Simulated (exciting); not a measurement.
Two BSE runs for the Th L₃ edge of BaThO3, space group Pm-3m. Run A: exciting, all-electron LAPW+lo, LDA, exchange and screened direct term (singlet BSE), 3×3×3 shifted k points, 55 conduction bands, |G+q| up to 3 bohr⁻¹ (2 in the exchange term), full RPA screening with nempty = 84, Lorentzian half width 3.56 eV. Run B differs in one setting: k mesh, kernel cutoff, basis, band set, screening or width.

Energy from the Kohn–Sham onset, core level to the lowest empty state found on the meshes used; one zero for both, scaled to A's maximum:

```tsv
E (eV)	A	B
-11.5	0.08	0.17
-11.0	0.09	0.18
-10.5	0.09	0.19
-10.0	0.10	0.20
-9.5	0.10	0.20
-9.0	0.11	0.21
-8.5	0.12	0.22
-8.0	0.13	0.23
-7.5	0.14	0.24
-7.0	0.15	0.25
-6.5	0.17	0.27
-6.0	0.18	0.28
-5.5	0.20	0.29
-5.0	0.22	0.30
-4.5	0.25	0.31
-4.0	0.27	0.33
-3.5	0.31	0.34
-3.0	0.34	0.36
-2.5	0.39	0.37
-2.0	0.44	0.38
-1.5	0.49	0.40
-1.0	0.54	0.41
-0.5	0.60	0.42
0.0	0.66	0.44
0.5	0.71	0.45
1.0	0.75	0.46
1.5	0.79	0.47
2.0	0.82	0.49
2.5	0.85	0.50
3.0	0.88	0.51
3.5	0.90	0.51
4.0	0.92	0.52
4.5	0.94	0.53
5.0	0.95	0.53
5.5	0.97	0.54
6.0	0.98	0.54
6.5	0.99	0.54
7.0	1.00	0.54
7.5	1.00	0.54
8.0	0.98	0.54
8.5	0.95	0.54
9.0	0.92	0.54
9.5	0.88	0.53
10.0	0.84	0.53
10.5	0.80	0.52
11.0	0.76	0.52
11.5	0.72	0.51
12.0	0.69	0.50
12.5	0.66	0.50
13.0	0.63	0.49
13.5	0.61	0.48
14.0	0.59	0.47
14.5	0.57	0.46
15.0	0.55	0.45
15.5	0.54	0.44
16.0	0.53	0.44
16.5	0.51	0.43
17.0	0.50	0.42
17.5	0.50	0.41
18.0	0.49	0.40
18.5	0.48	0.39
19.0	0.47	0.38
19.5	0.46	0.37
20.0	0.44	0.36
20.5	0.43	0.36
21.0	0.42	0.35
21.5	0.40	0.34
22.0	0.39	0.33
22.5	0.37	0.32
23.0	0.36	0.31
23.5	0.34	0.30
```

The database entry behind the starting cell is an old determination (1934), so it need not match the best structure at ambient conditions.

Q: Which is the likeliest?

The half width (eV) from 3.56 to 10.68. Against run A the r.m.s. difference is 37 %. The highest maximum lies at 7.2 eV (0.54), against 7.0 eV (1.00). Only the width of each line changes; the area stays. A table step wider than the lines misses their tops. Other settings could leave a like mark; this is the change that was made.

Wall times in the study that this comes from, which may hold more runs than are used here (exciting, LDA, LAPW, BaThO3, 5 atoms, k-mesh 3×3×3), on shared hosts:

| run | empty bands | hardware | runs | wall time |
| --- | --- | --- | --- | --- |
| SCF | – | 2 MPI ranks of Arm Neoverse N1 | 2 | 2.3 to 2.5 min each |
| core-level BSE | 55 | 2 MPI ranks of Arm Neoverse N1 | 1 | 52 min |
| core-level BSE, from stored matrix elements | 55 | 2 threads of Arm Neoverse N1 | 1 | 4.5 min |

Each time is that of one step. Some steps read the files of earlier runs, which need not all be listed here.

[Banner, clock and machine lines of the logs are left out without a mark of their own.]

[Logs are printed without paths, hosts, clocks, repeated set-up lines and the standing remarks that a program may print on its own settings, such as how far it seeks lower states.]

[Hosts, paths, dates, database ids (printed as entryN), source tags and the programs' standing remarks are cut or masked in the printed files.]
